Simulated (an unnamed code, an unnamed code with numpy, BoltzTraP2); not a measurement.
# Carriers in GaP, part 2 of 3

How do electrons and holes move in GaP? Find the band edges, their curvature and the transport coefficients against doping.

unnamed code; DFT LDA, scalar-relativistic, plane waves, PAW.

So far, gap (eV): step 7 (curvature at the band edges) 1.44.

### 8. Boltzmann transport at constant relaxation time

Boltzmann transport with one relaxation time: doping only moves the chemical potential, and τ drops out of the Seebeck and Hall coefficients.

This step: DFT LDA, scalar-relativistic, plane waves, PAW (unnamed code with numpy post-processing).

Numbers from this step:

- hole density-of-states mass at 300 K: 1.25 m_e, all valleys
- electron density-of-states mass at 300 K: 1.29 m_e, all valleys; rough where light
- gap used: 1.438 eV

Rigid bands, constant relaxation time; rows that the mesh does not resolve are left out; x, y and z agree. Transport, by row, the first 40 of 48 rows:

```
T (K)  doping (cm^-3, + holes)  mu - E_VBM (eV)  S x (uV/K)  sigma/tau x (1/(Ω m s))  kappa_e/tau x (W/(m K s))  S² sigma/tau x (W/(m K² s))  R_H, B along z (cm³/C)  Lorenz number (1e-8 V²/K²)  conductivity mass (m_e)  minority/majority carriers  mean S with tau ~ 1/DOS (uV/K)
  300                 -1.00e21            1.652         -58                  7.92e19                    5.63e14                      2.67e11                -0.00496                        2.37                    0.356                    6.10e-30                           -32.8
  300                 -3.00e20            1.541      -106.2                  2.45e19                    1.63e14                      2.76e11                 -0.0176                        2.23                    0.346                    1.50e-27                           -64.8
  300                 -1.00e20            1.483      -171.2                  8.32e18                    5.35e13                      2.44e11                 -0.0533                        2.14                    0.339                    4.30e-26                          -114.6
  300                 -3.00e19            1.439      -259.2                  2.53e18                    1.58e13                      1.70e11                  -0.178                        2.08                    0.334                    7.90e-25                          -196.7
  300                 -1.00e19            1.407      -348.7                  8.49e17                    5.23e12                      1.03e11                  -0.535                        2.05                    0.332                    8.30e-24                          -284.8
  300                 -3.00e18            1.374      -450.6                  2.55e17                    1.56e12                      5.18e10                   -1.78                        2.04                    0.331                    9.70e-23                          -386.2
  300                 -1.00e18            1.345      -544.7                  8.52e16                    5.21e11                      2.53e10                   -5.35                        2.04                    0.331                    8.90e-22                          -480.2
  300                 -1.00e17            1.285      -742.9                  8.52e15                    5.21e10                       4.70e9                   -53.6                        2.04                    0.331                    8.90e-20                          -678.3
  300                  1.00e17           0.1515       747.8                  6.94e15                    3.87e10                       3.88e9                    65.5                        1.86                    0.406                    8.90e-20                           681.7
  300                  1.00e18           0.0918       549.5                  6.95e16                    3.87e11                      2.10e10                    6.54                        1.86                    0.406                    8.90e-22                           483.9
  300                  3.00e18            0.063       455.3                  2.09e17                    1.16e12                      4.33e10                    2.17                        1.85                    0.405                    9.70e-23                           390.5
  300                  1.00e19           0.0303       352.8                  7.00e17                    3.87e12                      8.71e10                   0.645                        1.84                    0.403                    8.20e-24                           291.1
  300                  3.00e19          -0.0023       261.4                  2.13e18                    1.16e13                      1.45e11                    0.21                        1.82                    0.397                    7.80e-25                           208.1
  300                  1.00e20          -0.0467       164.7                  7.25e18                    3.97e13                      1.97e11                  0.0592                        1.82                    0.389                    4.20e-26                           131.8
  300                  3.00e20          -0.1111        85.8                  2.15e19                    1.34e14                      1.58e11                  0.0184                        2.08                    0.394                    1.20e-27                              63
  300                  1.00e21          -0.2507        41.3                  6.38e19                    4.57e14                      1.09e11                 0.00507                        2.39                    0.442                    1.60e-30                            22.6
  600                 -1.00e21             1.64      -109.3                  7.92e19                    1.06e15                      9.46e11                -0.00489                        2.23                    0.356                    1.90e-15                           -67.4
  600                 -3.00e20            1.515      -182.1                  2.42e19                    3.09e14                      8.02e11                 -0.0171                        2.13                     0.35                    7.00e-14                          -125.6
  600                 -1.00e20            1.438        -264                  8.14e18                    1.02e14                      5.67e11                 -0.0519                        2.09                    0.346                    9.50e-13                          -199.4
  600                 -3.00e19            1.367      -362.3                  2.45e18                    3.04e13                      3.22e11                  -0.174                        2.07                    0.345                    1.20e-11                          -294.3
  600                 -1.00e19            1.308      -455.3                  8.19e17                    1.01e13                      1.70e11                  -0.522                        2.06                    0.344                    1.20e-10                          -386.3
  600                 -3.00e18            1.245      -558.5                  2.46e17                    3.04e12                      7.67e10                   -1.74                        2.06                    0.344                     1.30e-9                          -489.1
  600                 -1.00e18            1.188        -653                  8.20e16                    1.01e12                      3.50e10                   -5.23                        2.06                    0.344                     1.20e-8                          -583.5
  600                 -1.00e17            1.069      -851.3                  8.20e15                    1.01e11                       5.94e9                   -52.3                        2.06                    0.344                     1.20e-6                          -781.8
  600                  1.00e17           0.3633       827.5                  7.00e15                    7.19e10                       4.80e9                    57.8                        1.71                    0.402                     1.20e-6                           781.3
  600                  1.00e18           0.2441       629.1                  7.00e16                    7.19e11                      2.77e10                    5.78                        1.71                    0.402                     1.20e-8                             583
  600                  3.00e18            0.187       534.5                  2.10e17                    2.16e12                      6.00e10                    1.93                        1.71                    0.402                     1.30e-9                           488.6
  600                  1.00e19           0.1237         431                  7.01e17                    7.21e12                      1.30e11                   0.576                        1.72                    0.402                    1.20e-10                           385.8
  600                  3.00e19           0.0641       337.1                  2.10e18                    2.18e13                      2.39e11                   0.191                        1.73                    0.402                    1.20e-11                           293.5
  600                  1.00e20           -0.008         236                  6.99e18                    7.47e13                      3.89e11                  0.0562                        1.78                    0.403                    9.00e-13                           196.4
  600                  3.00e20          -0.0922         150                  2.05e19                    2.39e14                      4.62e11                   0.018                        1.94                    0.412                    5.90e-14                           114.1
  600                  1.00e21          -0.2417          80                  6.32e19                    8.42e14                      4.05e11                 0.00503                        2.22                    0.446                    9.80e-16                            48.8
  900                 -1.00e21            1.617      -150.5                  7.88e19                    1.51e15                      1.79e12                -0.00481                        2.13                    0.358                    1.90e-10                           -99.7
  900                 -3.00e20            1.474      -235.5                  2.39e19                    4.46e14                      1.33e12                 -0.0166                        2.07                    0.353                     4.10e-9                          -173.5
  900                 -1.00e20            1.372      -323.2                  8.02e18                    1.48e14                      8.37e11                 -0.0503                        2.05                    0.351                     4.50e-8                          -256.3
  900                 -3.00e19            1.273      -424.2                  2.41e18                    4.43e13                      4.34e11                  -0.168                        2.04                    0.351                     5.40e-7                          -355.3
  900                 -1.00e19            1.186      -518.1                  8.04e17                    1.48e13                      2.16e11                  -0.506                        2.04                     0.35                     5.00e-6                          -448.6
  900                 -3.00e18            1.092      -621.5                  2.41e17                    4.47e12                      9.32e10                   -1.69                        2.06                     0.35                     5.50e-5                          -551.7
  900                 -1.00e18            1.007      -715.2                  8.05e16                    1.61e12                      4.12e10                   -5.05                        2.22                     0.35                     5.00e-4                          -645.2
  900                 -1.00e17           0.8316      -834.8                  8.75e15                    1.34e12                       6.10e9                   -43.2                          17                        -                       0.046                          -747.7
```

Mean of the diagonal. The Seebeck coefficient by p-type doping:

```
p-type doping (cm^-3)  300 K (μV/K)  600 K (μV/K)  900 K (μV/K)
               1.0e17           748           828           767
               1.0e18           550           629           677
               3.0e18           455           534           584
               1.0e19           353           431           480
               3.0e19           261           337           386
               1.0e20           165           236           284
               3.0e20          85.8           150           196
               1.0e21          41.3            80           114
```

Table of density of states by energy, zero at the valence-band maximum; read off at these points:

energy (eV), density of states (states/eV/cell) and a bar:
```
    -1.50       1.22 ###################
    -1.48       1.37 ######################
    -1.40       1.32 #####################
    -1.30       1.30 ####################
    -1.20       1.17 ##################
    -1.10       1.09 #################
    -1.00       0.91 ##############
    -0.90       0.73 ###########
    -0.80       0.65 ##########
    -0.70       0.57 #########
    -0.60       0.48 #######
    -0.50       0.41 ######
    -0.40       0.36 ######
    -0.30       0.29 #####
    -0.20       0.22 ###
    -0.10       0.15 ##
     0.00       0.01 
     0.10       0.00 
     0.20       0.00 
     0.30       0.00 
     0.40       0.00 
     0.50       0.00 
     0.60       0.00 
     0.70       0.00 
     0.80       0.00 
     0.90       0.00 
     1.00       0.00 
     1.10       0.00 
     1.20       0.00 
     1.30       0.00 
     1.40       0.00 
     1.50       0.12 ##
     1.60       0.28 ####
     1.70       0.40 ######
     1.80       0.47 #######
     1.90       0.61 ##########
     2.00       0.69 ###########
     2.10       0.87 ##############
     2.20       0.95 ###############
     2.30       1.14 ##################
     2.40       1.24 ###################
     2.50       1.43 ######################
     2.60       1.79 ############################
     2.64       1.91 ##############################
     2.70       1.80 ############################
     2.80       1.79 ############################
     2.90       1.64 ##########################
```

Settings: bands on 20×20×20 points, 1607 star functions (5 a point), sums on 120×120×120; no shift of the gap.

The thermal density-of-states mass of electrons, 1.3 mₑ, agrees with 1.2 mₑ from the curvature and the valley count.

### 9. The same bands in BoltzTraP2

A public code on the same bands checks the own sums.

This step: DFT LDA, scalar-relativistic, plane waves, PAW; rigid bands, constant relaxation time (BoltzTraP2 26.3.1).

On the command line:

```
$ btp2 -vv -n 4 interpolate -m 10 -e -0.1 -E 0.1 boltztrap.boltztrap
$ btp2 -vv -n 4 integrate interpolation.bt2 300:801:250
```

It took 6.5 s on 4 threads of Arm Neoverse V2, shared host; peak memory 0.72 GiB; 8 s of CPU time.

(Continued in part 3 of 3.)

[Launcher and loader lines and one remark on files are left out of these logs.]

[Logs are printed without paths, hosts, clocks, repeated set-up lines and the standing remarks that a program may print on its own settings, such as how far it seeks lower states.]

[Hosts, paths, dates, database ids (printed as entryN), source tags and the programs' standing remarks are cut or masked in the printed files.]
